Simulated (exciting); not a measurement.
Consider CsI, space group Pm-3m.

```
Cs I
1.0
     4.56670    0.00000    0.00000
     0.00000    4.56670    0.00000
     0.00000    0.00000    4.56670
Cs I
1 1
Direct
  0.00000 0.00000 0.00000
  0.50000 0.50000 0.50000
```

Absorber: atom 2, with 8 Cs at 3.95 Å (cubic, site symmetry m-3m). Method: exciting, all-electron LAPW+lo, PBEsol, exchange and screened direct term (singlet BSE), 3×3×3 shifted k points, 45 conduction bands, |G+q| up to 3 bohr⁻¹ (2 in the exchange term), full RPA screening with nempty = 74, Lorentzian half width 1.54 eV.

Q: What does the I L₃ spectrum look like, and is there a bound core exciton?

Bound core exciton? Yes on this mesh: the first bright state (over 5 % of the brightest) lies at -0.75 eV from the Kohn–Sham onset and at -1.27 eV from the lowest bare transition of its own mesh. Maxima (height): 9.8 eV (1.00) and 20.3 eV (0.65).

Energy from the Kohn–Sham onset, core level to the lowest empty state found on the meshes used; Im ε in relative units:

| E (eV) | Im ε |
| --- | --- |
| -12.0 | 0.03 |
| -11.5 | 0.03 |
| -11.0 | 0.03 |
| -10.5 | 0.03 |
| -10.0 | 0.04 |
| -9.5 | 0.04 |
| -9.0 | 0.04 |
| -8.5 | 0.05 |
| -8.0 | 0.05 |
| -7.5 | 0.06 |
| -7.0 | 0.06 |
| -6.5 | 0.07 |
| -6.0 | 0.08 |
| -5.5 | 0.09 |
| -5.0 | 0.10 |
| -4.5 | 0.11 |
| -4.0 | 0.13 |
| -3.5 | 0.16 |
| -3.0 | 0.19 |
| -2.5 | 0.23 |
| -2.0 | 0.30 |
| -1.5 | 0.39 |
| -1.0 | 0.50 |
| -0.5 | 0.61 |
| 0.0 | 0.68 |
| 0.5 | 0.72 |
| 1.0 | 0.73 |
| 1.5 | 0.72 |
| 2.0 | 0.72 |
| 2.5 | 0.73 |
| 3.0 | 0.75 |
| 3.5 | 0.79 |
| 4.0 | 0.85 |
| 4.5 | 0.89 |
| 5.0 | 0.91 |
| 5.5 | 0.91 |
| 6.0 | 0.90 |
| 6.5 | 0.91 |
| 7.0 | 0.92 |
| 7.5 | 0.94 |
| 8.0 | 0.94 |
| 8.5 | 0.95 |
| 9.0 | 0.96 |
| 9.5 | 0.99 |
| 10.0 | 1.00 |
| 10.5 | 0.97 |
| 11.0 | 0.91 |
| 11.5 | 0.85 |
| 12.0 | 0.80 |
| 12.5 | 0.77 |
| 13.0 | 0.74 |
| 13.5 | 0.71 |
| 14.0 | 0.69 |
| 14.5 | 0.68 |
| 15.0 | 0.68 |
| 15.5 | 0.67 |
| 16.0 | 0.65 |
| 16.5 | 0.63 |
| 17.0 | 0.61 |
| 17.5 | 0.59 |
| 18.0 | 0.59 |
| 18.5 | 0.59 |
| 19.0 | 0.61 |
| 19.5 | 0.63 |
| 20.0 | 0.65 |
| 20.5 | 0.65 |
| 21.0 | 0.62 |

Binding energies aren't converged on 27 k points, and fine structure above the first lines is partly noise of the mesh. Exchange and the short-range direct term aren't converged in the kernel cutoff. The zero comes from the unshifted 3×3×3 ground-state mesh; it is exact only where the band minimum lies on that mesh. The conduction states carry no spin here, so the exchange coupling to the spinor core hole is only partly held. This core level is treated alone, with no coupling to its spin–orbit partner. The structure is a published determination, not relaxed.

Wall times in the study that this comes from, which may hold more runs than are used here (exciting, PBEsol, LAPW, CsI, 2 atoms, k-mesh 3×3×3), all on 4 MPI ranks of Arm Neoverse V2, shared host:

| run | empty bands | runs | wall time |
| --- | --- | --- | --- |
| SCF | – | 2 | 22 to 40 s each |
| core-level BSE | 45 | 1 | 9.3 min |

Each time is that of one step. Some steps read the files of earlier runs, which need not all be listed here.

[Banner, clock and machine lines of the logs are left out without a mark of their own.]

[Logs are printed without paths, hosts, clocks, repeated set-up lines and the standing remarks that a program may print on its own settings, such as how far it seeks lower states.]

[Hosts, paths, dates, database ids (printed as entryN), source tags and the programs' standing remarks are cut or masked in the printed files.]
